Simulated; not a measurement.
# Effective band structure of C with a C vacancy, part 2 of 3

Wanted: the spectral function A(k,E) of C with a C vacancy along the parent's path.

DFT, r2SCAN, plane-wave PAW, default files, scalar-relativistic.

So far, gap on the path (eV): step 2 (the host crystal) 0.148.

**4. Effective bands**

The supercell folds the bands of 8 small cells together. Projecting each state on the small cell's wave vectors undoes that and gives the initial-state part of what angle-resolved photoemission maps, without matrix elements.

Contents of input.yaml:

```yaml
crystal:
  lattice:
    - [0.0, 4.2540162426, 0.0]
    - [-4.9121148456, 1.4180054142, -3.3470114498]
    - [-4.9121148456, -1.4180054142, 3.3470114498]
  atoms:
    - { symbol: C, position: [0.1601748135, 0.5047417974, 1.005229091] }
    - { symbol: C, position: [0.6716944925, 0.6261812742, 0.1257607197] }
    - { symbol: C, position: [0.1601748135, 0.244770909, 0.7452582026] }
    - { symbol: C, position: [0.6521281631, 0.3759865966, 0.8740134034] }
    - { symbol: C, position: [0.1697344361, 0.0003768268, 0.499622775] }
    - { symbol: C, position: [0.6716944925, 0.1242392803, 0.6238187258] }
    - { symbol: C, position: [0.1697344361, 0.750377225, 0.2496231732] }
    - { symbol: C, position: [0.6695977896, 0.8757258296, 0.3742741704] }
    - { symbol: C, position: [0.8278579803, 0.4965248265, -0.0035602261] }
    - { symbol: C, position: [0.3361458804, 0.622924078, 0.1225667146] }
    - { symbol: C, position: [0.8278579803, 0.2535602261, 0.7534751735] }
    - { symbol: C, position: [0.8365984448, 1.0007957012, 0.5001128634] }
    - { symbol: C, position: [0.3361458804, 0.1274332854, 0.627075922] }
    - { symbol: C, position: [0.8365984448, 0.7498871366, 0.2492042988] }
    - { symbol: C, position: [0.3378619522, 0.8754750075, 0.3745249925] }
kpoints:
  mp_grid: { grid: [8, 6, 6] }
scf:
  occupations: { method: fermi_dirac, width: 0.05 }
  n_extra_bands: 17
hamiltonian:
  xc: r2scan
  pseudopotentials: { kind: paw }
output:
  forces: true
  stress: true
  dos:
    projected: true
    de: 0.05
    e_range: [-30, 12]
    method: { smearing: { sigma: 0.1, scheme: gaussian } }
  eigenstates:
    kpoints:
      - [0.0, 0.0, 0.0]
      - [0.0, -0.08333333, 0.08333333]
      - [0.0, -0.16666667, 0.16666667]
      - [0.0, -0.25, 0.25]
      - [0.0, -0.33333333, 0.33333333]
      - [0.0, -0.41666667, 0.41666667]
      # [... 38 more points ...]
      - [-0.38621825, 0.46207275, 0.38621825]
      - [-0.5, 0.5, -0.5]
    e_range: [-9.0, 4.0]
    unfold: { supercell_matrix: [[1, 1, -2], [-2, 2, -1], [-2, 2, 1]] }
```

Run with:

```sh
> dft run input.yaml --threads 4 --pin off --max-ram 12288MiB --backend cpu --events-out ev --progress --plain --runs-dir out
```

Numbers of over 12 decimals in the logs are rounded to 6 here.

Output:

```text
[...]
Crystal: 15 atoms, lattice volume = 139.880 Å³
Basis set: ecut = 500 eV, 3513 PW (Γ), exchange–correlation on 128×180×180 points (64 copies of the dense FFT grid, shifted against one another)
Bands: 47, of which v1, the nominal top of the filled ones, is band 30 counted from 1 (29 counted from 0)
Symmetry: 2 space group operations
[...]
k-points: 89 of 288 (time reversal used)
[...]
SCF iter   1: F=—  HF=-3766.248673 eV  |F-HF|=—  |Δ(HF+E_count)|=         —  Δρ=1.51e-2  dr2=2.92e-1  dr2_τ=2.71e0  ethr=1.77e-3  ⟨swp⟩=6.5  Hψ=19588  notcnv=0  defer=362
[...]
SCF iter   9: F=-3766.462346 eV  HF=-3766.462346 eV  |F-HF|=2.18e-9  |Δ(HF+E_count)|=   6.35e-8  Δρ=2.38e-6  dr2=1.13e-8  dr2_τ=1.00e-9  ethr=1.67e-10  ⟨swp⟩=16.6  Hψ=25561  notcnv=0
SCF 1 converged in 9 iterations: F = -3766.462346 eV  dr2 = 1.13e-8
[...]
NSCF: frozen V_eff on 46 k-points
SCF converged after 9 iterations
Free energy (F): -3766.462346 eV
[...]
Internal energy: -3766.433185 eV  (E = F + TS)
E sigma→0 (E₀):  -3766.447766 eV
Entropy (-TS):   -0.029161 eV (-1.944 meV/atom)
Fermi energy:    6.172574 eV
[...]
--- Forces (eV/Å), atoms counted from 1 ---
  atom   1  C      0.00184209     0.00071519    -0.00235639
  atom   2  C     -0.00065718     0.00597783     0.00068033
  atom   3  C     -0.00184209     0.00071519    -0.00235639
  atom   4  C     -0.00000000    -0.00200278     0.00922993
  atom   5  C     -0.00746832     0.00210777    -0.00109020
  atom   6  C      0.00065718     0.00597783     0.00068033
  atom   7  C      0.00746832     0.00210777    -0.00109020
  atom   8  C     -0.00000000    -0.00755931     0.00110297
  atom   9  C     -0.01862180    -0.00689545    -0.00213207
  atom  10  C     -0.00498952     0.00038467     0.00066336
  atom  11  C      0.01862180    -0.00689545    -0.00213207
  atom  12  C      0.00412048     0.00071978     0.00033714
  atom  13  C      0.00498952     0.00038467     0.00066336
  atom  14  C     -0.00412048     0.00071978     0.00033714
  atom  15  C      0.00000000     0.00357808    -0.00253783
  max |Σ_I F_I| component: 3.56e-5 eV/Å
--- Stress (GPa, compression-positive) ---
       -2.467469      -0.000000       0.000000
       -0.000000     -15.044684      -0.008540
        0.000000      -0.008540       1.491757
  P = ⅓ Tr σ = -5.3401 GPa (-53.401 kbar)
--- Band table (eV; the first three rows and the last of 89) ---
  k-point 0: bands = [... 26 lower, 4.2044, 4.7210, 5.5236, 6.4612, 6.7835, 7.0859, 7.3142, 7.6426, ... 13 higher]
  k-point 1: bands = [... 26 lower, 3.9136, 4.8945, 5.4507, 6.4590, 6.7695, 7.0294, 7.1885, 7.8229, ... 13 higher]
  k-point 2: bands = [... 26 lower, 3.9553, 4.7561, 5.5359, 6.3519, 6.7608, 6.9102, 7.0746, 7.9792, ... 13 higher]
  k-point 88: bands = [... 26 lower, 2.1131, 2.7261, 3.4430, 5.3199, 6.1940, 6.4268, 7.8901, 8.9672, ... 13 higher]
```

Run time: 32 s. Hardware: 4 threads of Intel Xeon Platinum 8488C (Sapphire Rapids), shared host; peak memory 1.1 GiB.

This step gave:

- pressure: -5.340 GPa
- zero of energy: Fermi level
- share of occupied states in no projected shell: 0.0051 of the occupied states in the window
- DOS at the Fermi level: 3.522 states/eV/cell

A(k,E), total over k along the path and E. Zero: Fermi level.

Values in eV⁻¹, 12 rows by 16 columns, each cell a mean:
```
0.94 0.94 0.86 0.36 0.16 0.26 0.56 0.13 0.14 0.39 0.84 0.58 0.20 0.66 0.40 0.13
0.03 0.03 0.03 0.01 0.03 0.18 0.54 0.63 0.25 0.06 0.03 0.02 0.02 0.27 0.59 0.20
0.01 0.01 0.01 0.01 0.01 0.24 0.26 0.07 0.10 0.03 0.01 0.01 0.02 0.34 0.51 0.27
0.01 0.01 0.01 0.01 0.01 0.31 0.21 0.49 0.17 0.01 0.01 0.01 0.08 0.27 0.15 0.17
0.01 0.01 0.01 0.01 0.03 0.28 0.03 0.10 0.18 0.02 0.02 0.02 0.11 0.07 0.06 0.54
0.13 0.15 0.28 0.30 0.28 0.17 0.09 0.11 0.34 0.19 0.25 0.42 0.42 0.07 0.08 0.19
1.12 1.10 0.74 0.43 0.16 0.05 0.03 0.09 0.31 0.41 0.76 0.55 0.42 0.03 0.03 0.09
0.07 0.07 0.24 0.17 0.49 0.07 0.05 0.03 0.06 0.87 0.30 0.33 0.36 0.05 0.06 0.03
0.33 0.03 0.12 0.64 0.54 0.03 0.02 0.06 0.21 0.76 0.58 1.05 0.44 0.04 0.02 0.07
0.36 0.02 0.06 0.46 0.19 0.02 0.04 0.32 0.62 0.41 0.53 0.46 0.14 0.02 0.04 0.36
0.50 0.42 0.04 0.81 0.50 0.04 0.03 0.23 0.10 0.14 0.12 0.14 0.50 0.06 0.03 0.31
0.05 0.71 1.05 0.31 0.34 0.10 0.07 0.24 0.09 0.19 0.04 0.07 0.23 0.18 0.04 0.22
```
Columns: k along the path (Å⁻¹) from 0 to 7.56 (not evenly spaced); rows upwards: E (eV) from -8.7 to 0.97.

Peaks of A(k,E) at the labelled points: for each region the eleven nearest the zero at most, each over 6 % of that point's highest, less those above the energy where the solved bands run out; weight and spread sum the levels within three half widths or 0.3 eV, so near peaks share levels. Peaks of the spectral function, the first 40 of 59 rows:

| point | weight on | E (eV) | A (1/eV) | weight near the peak | rms spread of levels (eV) |
| --- | --- | --- | --- | --- | --- |
| Γ | total | -7.12 | 2.319 | 0.374 | 0 |
| Γ | total | -6.24 | 3.693 | 0.582 | 0 |
| Γ | total | -4.5 | 3.597 | 0.908 | 0.077 |
| Γ | total | -4.34 | 2.71 | 0.908 | 0.077 |
| Γ | total | -3.86 | 1.023 | 0.157 | 0 |
| Γ | total | 0.3 | 0.241 | 0.025 | 0 |
| Γ | total | 0.62 | 2.711 | 0.863 | 0.151 |
| Γ | total | 0.92 | 2.81 | 0.454 | 0.044 |
| T | total | -8.6 | 6.135 | 0.995 | 0.052 |
| T | total | -8.32 | 0.383 | 0.995 | 0.052 |
| T | total | -4.5 | 3.494 | 0.912 | 0.076 |
| T | total | -4.34 | 2.767 | 0.912 | 0.076 |
| T | total | -3.84 | 1.017 | 0.154 | 0 |
| T | total | 0.6 | 2.866 | 0.882 | 0.144 |
| T | total | 0.9 | 2.827 | 0.882 | 0.144 |
| H_2 | total | -5.28 | 0.38 | 0.065 | 0.04 |
| H_2 | total | -3.4 | 0.357 | 0.057 | 0 |
| H_2 | total | -2.1 | 0.307 | 0.044 | 0 |
| H_2 | total | -1.58 | 2.267 | 0.363 | 0 |
| H_2 | total | -0.82 | 3.201 | 0.501 | 0 |
| H_2 | total | 0.6 | 0.7 | 0.432 | 0.117 |
| H_2 | total | 0.86 | 1.958 | 0.432 | 0.117 |
| H_0 | total | -3.6 | 0.402 | 0.079 | 0.069 |
| H_0 | total | -1.62 | 3.605 | 0.575 | 0 |
| H_0 | total | -0.18 | 2.819 | 0.446 | 0 |
| H_0 | total | 0.56 | 0.308 | 0.094 | 0.099 |
| H_0 | total | 0.76 | 0.36 | 0.094 | 0.099 |
| L | total | -6.82 | 1.837 | 0.517 | 0.054 |
| L | total | -6.72 | 2.035 | 0.517 | 0.054 |
| L | total | -6.2 | 0.749 | 0.117 | 0 |
| L | total | -4.14 | 0.495 | 0.076 | 0 |
| L | total | -3.66 | 0.987 | 0.157 | 0 |
| L | total | -2 | 3.116 | 0.497 | 0 |
| L | total | -0.46 | 2.448 | 0.382 | 0 |
| L | total | 0.02 | 0.518 | 0.201 | 0.105 |
| L | total | 0.24 | 0.869 | 0.201 | 0.105 |
| S_0 | total | -4.82 | 0.274 | 0.046 | 0.017 |
| S_0 | total | -3.64 | 0.384 | 0.059 | 0 |
| S_0 | total | -1.24 | 2.616 | 0.418 | 0 |
| S_0 | total | 0.1 | 4.334 | 0.692 | 0 |

The DOS has structure finer than the step of the table below, so its rows give means over 1 eV, whole bins alone (the curve runs from -22.4 to 9.22 eV). Peaks (eV: height): total -7.3: 6.31, -6.7: 8.06, -6.2: 6.97, -5.9: 6.79, 0.3: 6.68, 8.3: 7.02, 9.0: 8.21; C 2p -8.0: 5.45, -7.3: 5.84, -6.7: 7.58, -6.2: 6.64, -5.9: 6.60, -5.0: 5.71, -4.1: 5.08; C 2s -20.4: 2.30, -19.6: 2.89, -18.1: 2.17, -17.1: 2.25, -16.5: 2.10, -15.9: 2.14, 8.4: 2.59.

The DOS by E, zero at the Fermi level; means over each step; values in states/eV/cell:

| E (eV) | total | C 2p | C 2s |
| --- | --- | --- | --- |
| -21 | 0.204 | 0.0121 | 0.188 |
| -20 | 2.22 | 0.350 | 1.83 |
| -19 | 2.05 | 0.560 | 1.46 |
| -18 | 2.38 | 0.821 | 1.52 |
| -17 | 2.21 | 0.889 | 1.29 |
| -16 | 2.67 | 1.14 | 1.50 |
| -15 | 1.85 | 0.818 | 1.02 |
| -14 | 2.35 | 1.31 | 1.01 |
| -13 | 2.48 | 1.62 | 0.836 |
| -12 | 2.15 | 1.43 | 0.697 |
| -11 | 2.39 | 1.73 | 0.642 |
| -10 | 2.70 | 2.20 | 0.479 |
| -9 | 2.70 | 2.29 | 0.393 |
| -8 | 4.28 | 3.84 | 0.383 |
| -7 | 5.73 | 5.37 | 0.302 |
| -6 | 5.04 | 4.86 | 0.150 |
| -5 | 4.42 | 4.28 | 0.116 |
| -4 | 4.56 | 4.38 | 0.156 |
| -3 | 2.91 | 2.88 | 0.0121 |
| -2 | 2.01 | 2.00 | 5.9e-4 |
| -1 | 1.43 | 1.41 | 6.1e-4 |
| 0 | 3.92 | 3.27 | 0.588 |
| 1 | 1.84 | 1.56 | 0.252 |
| 2 | 2.04 | 1.97 | 0.00120 |
| 3 | 2.30 | 2.20 | 6.7e-4 |
| 4 | 2.01 | 1.91 | 4.5e-4 |
| 5 | 1.12 | 0.944 | 0.00177 |
| 6 | 2.46 | 1.75 | 0.00364 |
| 7 | 1.64 | 0.783 | 0.00672 |
| 8 | 3.90 | 1.55 | 0.929 |

Simulated valence spectra by photon energy, shown to 13 eV, since a deeper line would dwarf them at some energies; the 100 % can be that line's tail at the edge; this run's widths, added to any smearing of the DOS itself: Gaussian 0.2 eV, Lorentzian 0.2 eV. Table of intensity by binding energy, zero at the Fermi level; values in % of the maximum within 13 eV:

| binding energy (eV) | 21.2 eV | 100 eV | 150 eV | 1486.7 eV | 5950 eV |
| --- | --- | --- | --- | --- | --- |
| -1.0 | 1.18 | 1.23 | 1.25 | 0.505 | 0.444 |
| -0.5 | 2.51 | 2.63 | 2.69 | 1.15 | 1.03 |
| 0.0 | 21.6 | 23.9 | 25.3 | 13.4 | 12.4 |
| 0.5 | 32.7 | 30.0 | 28.4 | 5.36 | 3.49 |
| 1.0 | 21.0 | 18.8 | 17.5 | 2.30 | 1.07 |
| 1.5 | 19.7 | 17.6 | 16.3 | 2.04 | 0.882 |
| 2.0 | 33.9 | 30.2 | 27.9 | 3.17 | 1.17 |
| 2.5 | 45.3 | 40.3 | 37.3 | 4.25 | 1.58 |
| 3.0 | 40.4 | 36.2 | 33.7 | 4.52 | 2.16 |
| 3.5 | 64.4 | 60.3 | 57.9 | 13.5 | 9.88 |
| 4.0 | 75.2 | 72.9 | 71.6 | 21.9 | 17.8 |
| 4.5 | 57.4 | 54.2 | 52.3 | 13.1 | 9.93 |
| 5.0 | 79.0 | 74.8 | 72.3 | 18.6 | 14.2 |
| 5.5 | 62.3 | 58.1 | 55.6 | 12.4 | 8.92 |
| 6.0 | 86.1 | 82.1 | 79.7 | 21.5 | 16.8 |
| 6.5 | 85.6 | 85.0 | 84.7 | 29.6 | 25.1 |
| 7.0 | 83.4 | 83.8 | 84.1 | 31.2 | 26.8 |
| 7.5 | 60.0 | 62.2 | 63.4 | 26.7 | 23.7 |
| 8.0 | 71.4 | 77.7 | 81.3 | 40.9 | 37.5 |
| 8.5 | 50.5 | 60.1 | 65.6 | 41.0 | 38.9 |
| 9.0 | 43.0 | 52.6 | 58.1 | 38.3 | 36.6 |
| 9.5 | 42.3 | 57.2 | 65.8 | 50.5 | 49.2 |
| 10.0 | 39.5 | 53.1 | 60.9 | 46.1 | 44.7 |
| 10.5 | 22.6 | 35.0 | 41.6 | 35.5 | 35.0 |
| 11.0 | 30.0 | 58.1 | 71.4 | 66.9 | 66.3 |
| 11.5 | - | 53.2 | 67.1 | 67.4 | 67.3 |
| 12.0 | - | 45.6 | 57.7 | 58.3 | 58.2 |
| 12.5 | - | 58.6 | 74.8 | 77.3 | 77.3 |

Maxima picked by a test of local sharpness, so broad peaks and shoulders can be missing; peaks within 0.45 eV of a curve's cut are left out. Valence peaks, by row, the first 40 of 67 rows:

| photon energy (eV) | binding energy (eV) | height (% of the maximum within 13 eV) | main shell | its share (%) |
| --- | --- | --- | --- | --- |
| 21.2 | 9.65 | 45.77 | C 2p | 94.18 |
| 21.2 | 8.95 | 43.5 | C 2p | 96.05 |
| 21.2 | 7.9 | 74.76 | C 2p | 97.58 |
| 21.2 | 6.75 | 100 | C 2p | 98.56 |
| 21.2 | 6.1 | 86.19 | C 2p | 99 |
| 21.2 | 5.95 | 86.14 | C 2p | 99.2 |
| 21.2 | 5 | 79.42 | C 2p | 99.2 |
| 21.2 | 3.9 | 75.96 | C 2p | 98.89 |
| 21.2 | 2.65 | 48.72 | C 2p | 99.92 |
| 21.2 | 0.6 | 33.59 | C 2p | 99.76 |
| 21.2 | 0.25 | 32.55 | C 2p | 98.28 |
| 100 | 19.6 | 91.63 | C 2s | 90.94 |
| 100 | 18.9 | 70.73 | C 2s | 86.99 |
| 100 | 18.05 | 84.72 | C 2s | 83.6 |
| 100 | 17.15 | 83.89 | C 2s | 80.43 |
| 100 | 16.4 | 76.63 | C 2s | 79.32 |
| 100 | 15.9 | 82.96 | C 2s | 78.02 |
| 100 | 15.2 | 69.43 | C 2s | 77.31 |
| 100 | 14.15 | 71.11 | C 2s | 70.5 |
| 100 | 12.75 | 76.06 | C 2s | 58.46 |
| 100 | 7.9 | 80.87 | C 2p | 79.55 |
| 100 | 6.75 | 100 | C 2p | 86.83 |
| 100 | 6.15 | 83.42 | C 2p | 89.96 |
| 100 | 5 | 75.23 | C 2p | 92.24 |
| 100 | 3.9 | 73.87 | C 2p | 89.55 |
| 150 | 20.35 | 98.02 | C 2s | 97.36 |
| 150 | 19.6 | 135 | C 2s | 94.34 |
| 150 | 18.9 | 102.5 | C 2s | 91.74 |
| 150 | 18.05 | 121 | C 2s | 89.44 |
| 150 | 17.15 | 118.2 | C 2s | 87.23 |
| 150 | 16.4 | 107.5 | C 2s | 86.44 |
| 150 | 15.9 | 115.7 | C 2s | 85.5 |
| 150 | 15.2 | 96.53 | C 2s | 84.99 |
| 150 | 14.15 | 95.92 | C 2s | 79.89 |
| 150 | 12.75 | 97.03 | C 2s | 70.04 |
| 150 | 11.1 | 73.9 | C 2s | 64.37 |
| 150 | 7.9 | 84.46 | C 2p | 70.07 |
| 150 | 6.75 | 100 | C 2p | 79.87 |
| 150 | 6.15 | 81.83 | C 2p | 84.35 |
| 1487 | 20.35 | 136.9 | C 2s | 99.82 |

The intensity has structure finer than the step of the table below, so its rows give means over 1 eV, whole bins alone (the curve runs from -22.4 to 1.43 eV). Peaks (eV: height): C K -6.7: 99.9; C K, E along x -6.7: 107; C K, E along y -12.7: 51.2, -6.9: 106, -4.0: 72.1; C K, E along z -2.7: 143, -0.6: 89.8.

Shapes are the site's partial DOS without matrix elements, which overweights lines from ligand s bands. The intensity by emission energy less the core level's binding energy, zero at the Fermi level; means over each step; values in % of the unpolarised maximum:

| emission energy less the core level's binding energy (eV) | C K | C K, E along x | C K, E along y | C K, E along z |
| --- | --- | --- | --- | --- |
| -21 | 0.863 | 1.36 | 1.12 | 0.107 |
| -20 | 5.86 | 8.76 | 8.56 | 0.263 |
| -19 | 10.9 | 15.3 | 17.3 | 0.190 |
| -18 | 14.9 | 22.7 | 21.8 | 0.136 |
| -17 | 16.7 | 25.2 | 24.8 | 0.115 |
| -16 | 19.8 | 30.1 | 29.2 | 0.121 |
| -15 | 16.7 | 24.7 | 25.1 | 0.129 |
| -14 | 21.9 | 33.4 | 32.1 | 0.161 |
| -13 | 28.3 | 39.4 | 45.2 | 0.194 |
| -12 | 28.0 | 42.6 | 41.2 | 0.262 |
| -11 | 31.5 | 45.6 | 48.6 | 0.378 |
| -10 | 38.7 | 57.1 | 58.3 | 0.671 |
| -9 | 46.7 | 66.7 | 66.9 | 6.29 |
| -8 | 68.9 | 81.6 | 82.8 | 42.4 |
| -7 | 91.4 | 97.3 | 99.0 | 77.9 |
| -6 | 90.5 | 87.6 | 77.7 | 106 |
| -5 | 78.2 | 66.1 | 54.9 | 114 |
| -4 | 75.7 | 44.9 | 63.7 | 118 |
| -3 | 54.7 | 12.8 | 14.1 | 137 |
| -2 | 36.9 | 0.848 | 0.851 | 109 |
| -1 | 27.2 | 2.38 | 1.26 | 77.9 |
| 0 | 20.8 | 9.64 | 4.29 | 46.8 |

Shapes are the site's partial DOS without matrix elements, which overweights lines from ligand s bands. Emission peaks, by row:

| line | energy (eV) | height (%) |
| --- | --- | --- |
| C K | -16 | 20.6 |
| C K | -12.7 | 31.89 |
| C K | -11.05 | 32.63 |
| C K | -9.6 | 43.97 |
| C K | -6.65 | 100 |
| C K | -5.05 | 80.05 |
| C K | -3.9 | 78.88 |
| C K | -0.5 | 33.61 |
| C K, E along x | -18.05 | 23.6 |
| C K, E along x | -16.1 | 30.86 |
| C K, E along x | -14 | 35.85 |
| C K, E along x | -12.7 | 44.29 |
| C K, E along x | -8 | 84.24 |
| C K, E along x | -6.65 | 106.9 |
| C K, E along x | -5.15 | 70.58 |
| C K, E along x | -0.15 | 13.02 |
| C K, E along y | -15.95 | 31.04 |
| C K, E along y | -12.7 | 51.17 |
| C K, E along y | -11.1 | 52.59 |
| C K, E along y | -9.6 | 69.47 |
| C K, E along y | -7.9 | 85.9 |
| C K, E along y | -6.85 | 106.2 |
| C K, E along y | -5 | 54.79 |
| C K, E along y | -4 | 72.25 |
| C K, E along z | -5 | 115.4 |
| C K, E along z | -2.7 | 143.5 |
| C K, E along z | -0.6 | 89.99 |

The spectra weight each projected shell by its atomic cross section (Dirac–Hartree–Slater) and angular factor, for linear light with the analyser at 0° from the polarisation. Broadening, on top of any smearing of the DOS itself: a Gaussian of 0.2 eV and a Lorentzian of 0.2 eV plus 0 times the binding energy (full widths), Fermi edge at 77 K. Curves are cut 10 eV under the photon energy, above any shell that the free atom's threshold puts out of reach, or at the lower edge of the window: 11.2 eV at 21.2 eV, 22.4 eV at 100 eV, 22.4 eV at 150 eV, 22.4 eV at 1486.7 eV and 22.4 eV at 5950 eV. Dipole terms alone, which is rough above 3 keV; no background, satellites or final-state effects.

Share of each shell in the spectrum's area (%), by photon energy:

| shell | 21.2 eV | 100 eV | 150 eV | 1486.7 eV | 5950 eV |
| --- | --- | --- | --- | --- | --- |
| C 2s | 1.9 | 46.6 | 59.2 | 95.7 | 99.1 |
| C 2p | 98.1 | 53.4 | 40.8 | 4.3 | 0.9 |

States with weight above 0.08 nearest the zero at Γ of the zone, within the window kept, -9.0 to 1.0 eV (levels that the program groups as degenerate share a row):

| E (eV) | weight, total |
| --- | --- |
| -7.13 | 0.37 |
| -6.24 | 0.58 |
| -4.50 | 0.53 |
| -4.34 | 0.38 |
| -3.85 | 0.16 |
| 0.61 | 0.43 |
| 0.91 | 0.44 |

States with weight above 0.08 nearest the zero at T of the zone, within the window kept, -9.0 to 1.0 eV (levels that the program groups as degenerate share a row):

| E (eV) | weight, total |
| --- | --- |
| -8.60 | 0.96 |
| -4.49 | 0.53 |
| -4.34 | 0.38 |
| -3.85 | 0.15 |
| 0.61 | 0.44 |
| 0.89 | 0.44 |

States with weight above 0.08 nearest the zero at H2 of the zone, within the window kept, -9.0 to 1.0 eV (levels that the program groups as degenerate share a row):

| E (eV) | weight, total |
| --- | --- |
| -1.57 | 0.36 |
| -0.82 | 0.50 |
| 0.59 | 0.09 |
| 0.86 | 0.30 |

States with weight above 0.08 nearest the zero at H0 of the zone, within the window kept, -9.0 to 1.0 eV (levels that the program groups as degenerate share a row):

| E (eV) | weight, total |
| --- | --- |
| -1.61 | 0.57 |
| -0.17 | 0.45 |

The largest force component on a free atom is 0.019 eV/Å, so the atoms are at rest for these settings too. At the Fermi level the DOS is 3.52 states/eV a cell, and on the broadened curves C 2p holds 87 % of the total there.

[end of part 2 of 3]

[Logs are printed without paths, hosts, clocks, repeated set-up lines and the standing remarks that a program may print on its own settings, such as how far it seeks lower states.]

[Hosts, paths, dates, database ids (printed as entryN), source tags and the programs' standing remarks are cut or masked in the printed files.]

[Maps of the electrostatic potential energy from the program leave out the sawtooth potential of an applied field or a dipole correction, so their vacuum need not be flat; work functions include it.]
